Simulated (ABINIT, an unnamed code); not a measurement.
# MgTe (F-43m): G0W0 with ABINIT, start to end, part 2 of 3

Aim: the G0W0 gap of MgTe (F-43m) on LDA, step by step.

ABINIT 10.8.3; LDA and many-body steps on it, plane waves. Known limits of the many-body steps: not at the basis limit; exchange with frozen shells missing; no spin-orbit coupling.

So far. Step 2 (Ground state): The gap is direct, at Γ.

## (3) Bands along the symmetry lines

Level of this step: DFT, LDA, plane waves, norm-conserving pseudopotentials (ABINIT).

Levels along a band path, at the cheap level, show where the edges lie and whether the meshes to come will hold them.

Contents of run.abi:

```
acell 3*1.0 Angstrom
rprim 
  -0.000000000000 3.231998823900 3.231998823900
  3.231998823900 -0.000000000000 3.231998823900
  3.231998823900 3.231998823900 -0.000000000000
ntypat 2
znucl 12 52
natom 2
typat 1 2
xred 
  0.000000000000 0.000000000000 0.000000000000
  0.750000000000 0.750000000000 0.750000000000
pp_dirpath "pseudos"
pseudos "Mg.upf, Te.upf"
ecut 38
iscf -2
irdden 1
kptopt 0
nkpt 50
kpt 
  0.00000000 0.00000000 0.00000000
  -0.06250000 -0.06250000 0.00000000
  -0.12500000 -0.12500000 0.00000000
  -0.18750000 -0.18750000 0.00000000
  -0.25000000 -0.25000000 0.00000000
  -0.31250000 -0.31250000 0.00000000
  -0.37500000 -0.37500000 0.00000000
  -0.43750000 -0.43750000 0.00000000
  -0.50000000 -0.50000000 0.00000000
  -0.48437500 -0.48437500 0.03125000
  -0.46875000 -0.46875000 0.06250000
  -0.45312500 -0.45312500 0.09375000
  -0.43750000 -0.43750000 0.12500000
  -0.42187500 -0.42187500 0.15625000
  -0.40625000 -0.40625000 0.18750000
  -0.39062500 -0.39062500 0.21875000
  -0.37500000 -0.37500000 0.25000000
  -0.37500000 0.00000000 0.37500000
  -0.32812500 0.00000000 0.32812500
  -0.28125000 0.00000000 0.28125000
  -0.23437500 0.00000000 0.23437500
  -0.18750000 0.00000000 0.18750000
  -0.14062500 0.00000000 0.14062500
  -0.09375000 0.00000000 0.09375000
  -0.04687500 0.00000000 0.04687500
  0.00000000 0.00000000 0.00000000
  0.00000000 0.00000000 0.06250000
  0.00000000 0.00000000 0.12500000
  0.00000000 0.00000000 0.18750000
  0.00000000 0.00000000 0.25000000
  0.00000000 0.00000000 0.31250000
  0.00000000 0.00000000 0.37500000
  0.00000000 0.00000000 0.43750000
  -0.00000000 -0.00000000 0.50000000
  -0.06250000 -0.03125000 0.46875000
  -0.12500000 -0.06250000 0.43750000
  -0.18750000 -0.09375000 0.40625000
  -0.25000000 -0.12500000 0.37500000
  -0.31250000 -0.15625000 0.34375000
  -0.37500000 -0.18750000 0.31250000
  -0.43750000 -0.21875000 0.28125000
  -0.50000000 -0.25000000 0.25000000
  -0.50000000 -0.28125000 0.21875000
  -0.50000000 -0.31250000 0.18750000
  -0.50000000 -0.34375000 0.15625000
  -0.50000000 -0.37500000 0.12500000
  -0.50000000 -0.40625000 0.09375000
  -0.50000000 -0.43750000 0.06250000
  -0.50000000 -0.46875000 0.03125000
  -0.50000000 -0.50000000 0.00000000
istwfk *1
nband 20
nbdbuf 2
tolwfr 1e-08
nstep 40
prtwf 0
prtvol 0
indata_prefix "in"
outdata_prefix "out"
tmpdata_prefix "tmp"
```

Run with:

```bash
$ OMP_NUM_THREADS=1 mpirun -n 4 abinit run.abi > log
```

Numbers of over 12 decimals in the logs are rounded to 6 here.

Output:

```text
.Version 10.8.3 of ABINIT. v10.8.2 released Aug 2026.

 Symmetries : space group F-4 3 m (#216); Bravais cF (face-center cubic)
[... echo of the input left out ...]
== DATASET  1 ==================================================================
-   mpi_nproc: 4, omp_nthreads: 1 (-1 if OMP is not activated)

--- !DatasetInfo
iteration_state: {dtset: 1, }
dimensions: {natom: 2, nkpt: 50, mband: 20, nsppol: 1, nspinor: 1, nspden: 1, mpw: 5120, }
cutoff_energies: {ecut:  38.0, pawecutdg:  -1.0, }
electrons: {nelect:   2.60000000E+01, charge:   0.00000000E+00, occopt:   1.00000000E+00, tsmear:   1.00000000E-02, }

 Real(R)+Recip(G) space primitive vectors, cartesian coordinates (Bohr,Bohr^-1):
 R(1)=  0.0000000  6.1075926  6.1075926  G(1)= -0.0818653  0.0818653  0.0818653
 R(2)=  6.1075926  0.0000000  6.1075926  G(2)=  0.0818653 -0.0818653  0.0818653
 R(3)=  6.1075926  6.1075926  0.0000000  G(3)=  0.0818653  0.0818653 -0.0818653
 Unit cell volume ucvol=  4.5565924E+02 bohr^3
 Angles (23,13,12)=  6.00000000E+01  6.00000000E+01  6.00000000E+01 degrees

 getcut: wavevector=  0.0000  0.0000  0.0000  ngfft=  48  48  48
         ecut(hartree)=     38.000   => boxcut(ratio)=   2.00262

--- Pseudopotential description ------------------------------------------------
- Mg Generated using ONCVPSP code by D. R. Hamann
- 12.00000  10.00000  180309                  znucl, zion, pspdat
12 -1012 1 -1 1510                            pspcod,pspxc,lmax,lloc,mmax
     nproj     2     2     0
  pspatm : epsatm=    9.23542517
         --- l  ekb(1:nproj) -->
             0    2.239033   -0.828749
             1   -6.545315   -2.523783
 pspatm: atomic psp has been read  and splines computed

- Te Generated using ONCVPSP code by D. R. Hamann
- 52.00000  16.00000  180309                  znucl, zion, pspdat
12 -1012 2 -1 1278                            pspcod,pspxc,lmax,lloc,mmax
     nproj     2     2     2
  pspatm : epsatm=   36.15519577
         --- l  ekb(1:nproj) -->
             0    6.378114    0.800275
[...]
pspatm: atomic psp has been read  and splines computed

--------------------------------------------------------------------------------

================================================================================
 prteigrs : about to open file out_EIG
 Non-SCF case, kpt    1 (  0.00000  0.00000  0.00000), residuals and eigenvalues=
  4.01E-09  9.74E-10  2.87E-09  6.67E-09  1.27E-09  1.44E-09  5.33E-09  1.24E-09
  6.01E-09  5.11E-09  7.74E-10  2.06E-09  3.63E-09  2.15E-09  2.78E-09  4.58E-09
  8.83E-09  5.94E-09  7.36E-09  1.16E-08
 -2.6815E+00 -1.4842E+00 -1.4842E+00 -1.4842E+00 -1.2347E+00 -1.2347E+00
 -1.2347E+00 -1.2344E+00 -1.2344E+00 -3.2392E-01  5.3915E-02  5.3915E-02
  5.3915E-02  1.3392E-01  2.5276E-01  2.5276E-01  2.5276E-01  3.6801E-01
  3.7250E-01  3.7250E-01
 Non-SCF case, kpt    2 ( -0.06250 -0.06250  0.00000), residuals and eigenvalues=
[...]
3.7441E-01  3.7766E-01
 Non-SCF case, kpt    3 ( -0.12500 -0.12500  0.00000), residuals and eigenvalues=
[...]
3.69E-09  2.56E-09  1.33E-05  2.42E-05
[...]
3.8014E-01  4.0192E-01
[...]
Non-SCF case, kpt   49 ( -0.50000 -0.46875  0.03125), residuals and eigenvalues=
[...]
4.7048E-01  4.7303E-01
 Non-SCF case, kpt   50 ( -0.50000 -0.50000  0.00000), residuals and eigenvalues=
[...]
-1.2347E+00 -1.2344E+00 -1.2344E+00 -2.9550E-01 -5.8950E-02  1.0387E-02
  1.0387E-02  1.5397E-01  1.8013E-01  4.0310E-01  4.0310E-01  4.0730E-01
  4.7530E-01  4.7534E-01

--- !ResultsGS
iteration_state: {dtset: 1, }
comment   : Summary of ground state results
lattice_vectors:
- [ -0.0000000,   6.1075926,   6.1075926, ]
- [  6.1075926,  -0.0000000,   6.1075926, ]
- [  6.1075926,   6.1075926,  -0.0000000, ]
lattice_lengths: [   8.63744,    8.63744,    8.63744, ]
lattice_angles: [ 60.000,  60.000,  60.000, ] # degrees, (23, 13, 12)
lattice_volume:   4.5565924E+02
convergence: {deltae:  0.000E+00, res2:  0.000E+00, residm:  9.993E-09, diffor:  0.000E+00, }
etotal    :  -1.63973087E+02
entropy   :   0.00000000E+00
fermie    :   5.39146379E-02
cartesian_stress_tensor: null
pressure_GPa: null
xred      :
- [  0.0000E+00,   0.0000E+00,   0.0000E+00, Mg]
- [  7.5000E-01,   7.5000E-01,   7.5000E-01, Te]
cartesian_forces: null
force_length_stats: {min: null, max: null, mean: null, }

 Integrated electronic density in atomic spheres:
 ------------------------------------------------
 Atom  Sphere_radius  Integrated_density
[...]
================================================================================

 ----iterations are completed or convergence reached----

 Mean square residual over all n,k,spin=   38.221E-10; max=  99.925E-10
 reduced coordinates (array xred) for    2 atoms
       0.000000000000      0.000000000000      0.000000000000
       0.750000000000      0.750000000000      0.750000000000

 cartesian coordinates (angstrom) at end:
[...]
length scales=  1.889726125908  1.889726125908  1.889726125908 bohr
              =  1.000000000000  1.000000000000  1.000000000000 angstroms
 prteigrs : about to open file out_EIG
 Eigenvalues (hartree) for nkpt=  50  k points:
 kpt#   1, nband= 20, wtk=  1.00000, kpt=  0.0000  0.0000  0.0000 (reduced coord)
[...]
kpt#   2, nband= 20, wtk=  1.00000, kpt= -0.0625 -0.0625  0.0000 (reduced coord)
[...]
kpt#   3, nband= 20, wtk=  1.00000, kpt= -0.1250 -0.1250  0.0000 (reduced coord)
[...]
kpt#  49, nband= 20, wtk=  1.00000, kpt= -0.5000 -0.4687  0.0313 (reduced coord)
[...]
0.40024    0.40565    0.47048    0.47303
 kpt#  50, nband= 20, wtk=  1.00000, kpt= -0.5000 -0.5000  0.0000 (reduced coord)
  -2.68154   -1.48420   -1.48420   -1.48420   -1.23475   -1.23470   -1.23470   -1.23443
  -1.23441   -0.29550   -0.05895    0.01039    0.01039    0.15397    0.18013    0.40310
   0.40310    0.40730    0.47530    0.47534

== END DATASET(S) ==============================================================
================================================================================

 -outvars: echo values of variables after computation  --------
            nband          20
             nkpt          50
          spgroup         216
 [... the other variables as echoed above ...]

 Calculation completed.
```

This step gave:

| Quantity | Value |
| --- | --- |
| gap | 2.177 eV |
| k of the valence top | 0, 0, 0 |
| k of the conduction bottom | 0, 0, 0 |
| least direct gap | 2.177 eV |

The gap is 2.177 eV, as in the run before at this level.

The electronic bands at the labelled points (eV, zero at the top of the highest filled band):

```tsv
point	band 10	band 11	band 12	band 13	band 14	band 15	band 16	band 17
Γ	-10.28	0.00	0.00	0.00	2.18	5.41	5.41	5.41
halfway	-9.93	-1.95	-0.68	-0.68	3.86	4.07	6.67	7.01
X	-9.51	-3.07	-1.18	-1.18	2.72	3.43	9.50	9.50
halfway	-9.51	-3.00	-1.48	-1.12	2.97	3.88	8.83	8.88
U	-9.52	-2.82	-1.96	-0.96	3.34	5.12	7.79	7.87
jump to K	-9.52	-2.82	-1.96	-0.96	3.34	5.12	7.79	7.87
halfway	-9.91	-2.20	-1.01	-0.22	4.13	5.24	5.83	5.99
Γ	-10.28	0.00	0.00	0.00	2.18	5.41	5.41	5.41
halfway	-10.02	-2.01	-0.23	-0.23	3.28	5.74	5.74	5.96
L	-9.70	-3.25	-0.42	-0.42	3.06	5.47	5.47	7.18
halfway	-9.61	-2.98	-1.48	-0.78	4.21	4.77	6.61	7.14
W	-9.50	-2.71	-1.89	-1.46	4.48	5.54	6.08	6.32
halfway	-9.50	-2.93	-1.51	-1.33	3.38	4.15	7.75	8.12
X	-9.51	-3.07	-1.18	-1.18	2.72	3.43	9.50	9.50
```

The electronic bands as a text plot (rows in eV, shown from -8.0 to 6.6 only):

```
    6.3 |    +              ++++             ++      +++++++
    5.7 | +++              +++++++++++  +++++++++++++    ++
    5.1 |++++             +     +++++++++++       ++++ ++  ++
    4.5 |    +           +    ++                      ++++++
    3.9 |    ++++++    ++  +++  +++                  +      ++++
    3.3 |  ++   +++++++ +++        ++      ++++++++++        ++ +
    2.7 | +        +++++             +  +++                    ++
    2.1 |+                            ++
    1.5 |
    0.8 |
    0.2 |**                        ******
   -0.4 | ****              **********  **************
   -1.0 |  ** **************    *  **    **         *****     ***
   -1.6 |    *         ***  **** **        *          *********
   -2.2 |     ****        **    *           *            *
   -2.8 |         **************             ***     ************
   -3.4 |                                       *****
   -4.0 |
   -4.6 |
   -5.3 |
   -5.9 |
   -6.5 |
   -7.1 |
   -7.7 |
         Γ           X  U|K            Γ         L        W     X
```

## (4) Empty states on the mesh, 4×4×4 mesh, 134 bands

The sums over transitions need many empty states on a uniform mesh; this step solves for them.

Contents of run.abi:

```
acell 3*1.0 Angstrom
rprim 
  -0.000000000000 3.231998823900 3.231998823900
  3.231998823900 -0.000000000000 3.231998823900
  3.231998823900 3.231998823900 -0.000000000000
ntypat 2
znucl 12 52
natom 2
typat 1 2
xred 
  0.000000000000 0.000000000000 0.000000000000
  0.750000000000 0.750000000000 0.750000000000
pp_dirpath "pseudos"
pseudos "Mg.upf, Te.upf"
ecut 38
ngkpt 4 4 4
nshiftk 1
shiftk 0 0 0
kptopt 1
chksymbreak 0
iscf -2
irdden 1
istwfk *1
nband 134
nbdbuf 12
tolwfr 1e-09
nstep 60
prtvol 0
indata_prefix "in"
outdata_prefix "out"
tmpdata_prefix "tmp"
```

Output:

```text
.Version 10.8.3 of ABINIT. v10.8.2 released Aug 2026.

 Symmetries : space group F-4 3 m (#216); Bravais cF (face-center cubic)
[... echo of the input left out ...]
== DATASET  1 ==================================================================
-   mpi_nproc: 4, omp_nthreads: 1 (-1 if OMP is not activated)

--- !DatasetInfo
iteration_state: {dtset: 1, }
dimensions: {natom: 2, nkpt: 8, mband: 134, nsppol: 1, nspinor: 1, nspden: 1, mpw: 5120, }
cutoff_energies: {ecut:  38.0, pawecutdg:  -1.0, }
electrons: {nelect:   2.60000000E+01, charge:   0.00000000E+00, occopt:   1.00000000E+00, tsmear:   1.00000000E-02, }

 Real(R)+Recip(G) space primitive vectors, cartesian coordinates (Bohr,Bohr^-1):
 R(1)=  0.0000000  6.1075926  6.1075926  G(1)= -0.0818653  0.0818653  0.0818653
 R(2)=  6.1075926  0.0000000  6.1075926  G(2)=  0.0818653 -0.0818653  0.0818653
 R(3)=  6.1075926  6.1075926  0.0000000  G(3)=  0.0818653  0.0818653 -0.0818653
 Unit cell volume ucvol=  4.5565924E+02 bohr^3
 Angles (23,13,12)=  6.00000000E+01  6.00000000E+01  6.00000000E+01 degrees

 getcut: wavevector=  0.0000  0.0000  0.0000  ngfft=  48  48  48
         ecut(hartree)=     38.000   => boxcut(ratio)=   2.00262

--- Pseudopotential description ------------------------------------------------
- Mg Generated using ONCVPSP code by D. R. Hamann
- 12.00000  10.00000  180309                  znucl, zion, pspdat
12 -1012 1 -1 1510                            pspcod,pspxc,lmax,lloc,mmax
     nproj     2     2     0
  pspatm : epsatm=    9.23542517
         --- l  ekb(1:nproj) -->
             0    2.239033   -0.828749
             1   -6.545315   -2.523783
 pspatm: atomic psp has been read  and splines computed

- Te Generated using ONCVPSP code by D. R. Hamann
- 52.00000  16.00000  180309                  znucl, zion, pspdat
12 -1012 2 -1 1278                            pspcod,pspxc,lmax,lloc,mmax
     nproj     2     2     2
  pspatm : epsatm=   36.15519577
         --- l  ekb(1:nproj) -->
             0    6.378114    0.800275
[...]
pspatm: atomic psp has been read  and splines computed

--------------------------------------------------------------------------------

================================================================================
 prteigrs : about to open file out_EIG
 Non-SCF case, kpt    1 (  0.00000  0.00000  0.00000), residuals and eigenvalues=
  1.12E-10  4.17E-10  4.60E-10  4.56E-10  1.12E-10  1.40E-10  1.29E-10  1.13E-10
  8.10E-11  6.72E-11  3.66E-11  1.79E-10  4.98E-10  1.91E-10  1.42E-10  1.71E-10
  5.16E-10  2.20E-10  1.66E-10  6.50E-10  2.27E-10  3.41E-10  4.85E-10  4.06E-10
[...]
3.09E-06  1.04E-05  7.16E-05  9.39E-04  1.63E-04  4.61E-04
 -2.6815E+00 -1.4842E+00 -1.4842E+00 -1.4842E+00 -1.2347E+00 -1.2347E+00
 -1.2347E+00 -1.2344E+00 -1.2344E+00 -3.2392E-01  5.3915E-02  5.3915E-02
[...]
2.9021E+00  2.9022E+00  2.9026E+00  2.9026E+00  2.9027E+00  2.9065E+00
  2.9362E+00  2.9366E+00
 prteigrs : prtvol=0 or 1, do not print more k-points.

--- !ResultsGS
iteration_state: {dtset: 1, }
comment   : Summary of ground state results
lattice_vectors:
- [ -0.0000000,   6.1075926,   6.1075926, ]
- [  6.1075926,  -0.0000000,   6.1075926, ]
- [  6.1075926,   6.1075926,  -0.0000000, ]
lattice_lengths: [   8.63744,    8.63744,    8.63744, ]
lattice_angles: [ 60.000,  60.000,  60.000, ] # degrees, (23, 13, 12)
lattice_volume:   4.5565924E+02
convergence: {deltae:  0.000E+00, res2:  0.000E+00, residm:  9.964E-10, diffor:  0.000E+00, }
etotal    :  -1.63973087E+02
entropy   :   0.00000000E+00
fermie    :   5.39146379E-02
cartesian_stress_tensor: null
pressure_GPa: null
xred      :
- [  0.0000E+00,   0.0000E+00,   0.0000E+00, Mg]
- [  7.5000E-01,   7.5000E-01,   7.5000E-01, Te]
cartesian_forces: null
force_length_stats: {min: null, max: null, mean: null, }

 Integrated electronic density in atomic spheres:
 ------------------------------------------------
 Atom  Sphere_radius  Integrated_density
[...]
================================================================================

 ----iterations are completed or convergence reached----

 Mean square residual over all n,k,spin=   40.726E-11; max=  99.636E-11
 reduced coordinates (array xred) for    2 atoms
       0.000000000000      0.000000000000      0.000000000000
       0.750000000000      0.750000000000      0.750000000000

 cartesian coordinates (angstrom) at end:
    1      0.000000     0.000000     0.000000
    2      4.847998     4.847998     4.847998
 length scales=  1.889726125908  1.889726125908  1.889726125908 bohr
              =  1.000000000000  1.000000000000  1.000000000000 angstroms
 prteigrs : about to open file out_EIG
 Eigenvalues (hartree) for nkpt=   8  k points:
 kpt#   1, nband=134, wtk=  0.01563, kpt=  0.0000  0.0000  0.0000 (reduced coord)
[...]
2.53831    2.56428    2.56428    2.56428    2.56710    2.56710    2.59867    2.59867
   2.59867    2.72553    2.79881    2.79881    2.79881    2.90212    2.90213    2.90218
   2.90262    2.90263    2.90274    2.90646    2.93622    2.93656
 prteigrs : prtvol=0 or 1, do not print more k-points.

== END DATASET(S) ==============================================================
================================================================================

 -outvars: echo values of variables after computation  --------
            nband         134
             nkpt           8
          spgroup         216
 [... the other variables as echoed above ...]

 Calculation completed.
```

This step gave:

```
gap                                                           : 2.177 eV
k of the valence top                                          : 0, 0, 0
k of the conduction bottom                                    : 0, 0, 0
least direct gap                                              : 2.177 eV
k points computed                                             : 8
lowest point of the top converged band, above the valence top : 72.6985 eV
```

On this mesh the gap is 2.177 eV.

## (5) Screening, 4×4×4 mesh, 122 bands, screening to 176.9 eV

The RPA dielectric matrix is built and inverted for each q.

This step: RPA screening on LDA, plane waves, norm-conserving pseudopotentials.

run.abi, as its differences from that of step 4:

```diff
@@ -20,10 +20,11 @@
 chksymbreak 0
-iscf -2
-irdden 1
 istwfk *1
-nband 134
-nbdbuf 12
-tolwfr 1e-09
-nstep 60
-prtvol 0
+occopt 1
+irdwfk 1
+optdriver 3
+nband 122
+ecuteps 6.5
+inclvkb 2
+awtr 1
+symchi 1
 indata_prefix "in"
```

Output:

```text
.Version 10.8.3 of ABINIT. v10.8.2 released Aug 2026.

 Symmetries : space group F-4 3 m (#216); Bravais cF (face-center cubic)
[... echo of the input left out ...]
== DATASET  1 ==================================================================
-   mpi_nproc: 4, omp_nthreads: 1 (-1 if OMP is not activated)

--- !DatasetInfo
iteration_state: {dtset: 1, }
dimensions: {natom: 2, nkpt: 8, mband: 122, nsppol: 1, nspinor: 1, nspden: 1, mpw: 5120, }
cutoff_energies: {ecut:  38.0, pawecutdg:  -1.0, }
electrons: {nelect:   2.60000000E+01, charge:   0.00000000E+00, occopt:   1.00000000E+00, tsmear:   1.00000000E-02, }

 SCREENING: Calculation of the susceptibility and dielectric matrices

 Based on a program developped by R.W. Godby, V. Olevano, G. Onida, and L. Reining.
 Incorporated in ABINIT by V. Olevano, G.-M. Rignanese, and M. Torrent.
.Using double precision arithmetic ; gwpc =  8

[... cell and pseudopotentials left out ...]
--------------------------------------------------------------------------------

 ==== K-mesh for the wavefunctions ====
 Number of points in the irreducible wedge :     8
[... list of points left out ...]
 Together with 24 symmetry operations and time-reversal symmetry
 yields    64 points in the full Brillouin Zone.

 ==== Q-mesh for the screening function ====
 Number of points in the irreducible wedge :     8
[... list of points left out ...]
 Together with 24 symmetry operations and time-reversal symmetry
 yields    64 points in the full Brillouin Zone.

 setmesh: FFT mesh size selected  =    36x   36x   36
          total number of points  =        46656

 vcoul_init : cutoff-mode = AUXILIARY_FUNCTION
 q-points for optical limit:   1
     1)      0.000010    0.000020    0.000030

- screening: taking advantage of time-reversal symmetry
- Maximum band index for partially occupied states nbvw = 13
- Remaining bands to be divided among processors   nbcw = 109
- Number of bands treated by each node ~27

 Number of electrons calculated from density =   26.0000; Expected =   26.0000
 average of density, n =  0.057060
 r_s =    1.6114
 omega_plasma =   23.0421 [eV]

 calculating chi0 at frequencies [eV] :
  1    0.000000E+00    0.000000E+00
  2    0.000000E+00    2.304211E+01

--------------------------------------------------------------------------------
  q-point number  1        q = ( 0.000000, 0.000000, 0.000000) [r.l.u.]
--------------------------------------------------------------------------------
[... chi0 elements left out ...]
 For q-point:  0.000010 0.000020 0.000030
  dielectric constant =   6.7281
  dielectric constant without local fields =   7.8647

  Average fulfillment of the sum rule on Im[epsilon] for q-point    1 :     67.89  [%]
[... wings left out ...]
  q-point number  2        q = ( 0.250000, 0.000000, 0.000000) [r.l.u.]
--------------------------------------------------------------------------------
[... chi0 elements left out ...]
  Average fulfillment of the sum rule on Im[epsilon] for q-point    2 :     82.94  [%]

 [... 6 further q-points ...]
```

This step gave:

| Quantity | Value |
| --- | --- |
| ε∞ with local fields, on this mesh, along the program's q direction | 6.728 |
| the same without local fields | 7.865 |
| plasma frequency | 23.04 eV |
| plane waves in the screening matrix | 339 |

Local fields lower ε∞ by 14 %.

[end of part 2 of 3]

[Paths, hosts, dates, memory and timing lines, banners, echoed tables and standing remarks are left out of the program output.]

[Logs are printed without paths, hosts, clocks, repeated set-up lines and the standing remarks that a program may print on its own settings, such as how far it seeks lower states.]

[Runs of the session that timed out or met a known fault of the program may be left out.]

[Hosts, paths, dates, database ids (printed as entryN), source tags and the programs' standing remarks are cut or masked in the printed files.]

[G0W0 gaps are taken among the corrected bands and points alone; a level outside them can change the order at an edge.]

[Where the unnamed code stands beside ABINIT at settings called matched, ABINIT's density can come from a denser mesh and the files from another edition; pairs whose starting gaps differed by over 0.03 eV were left out, so agreement reads better than it is.]
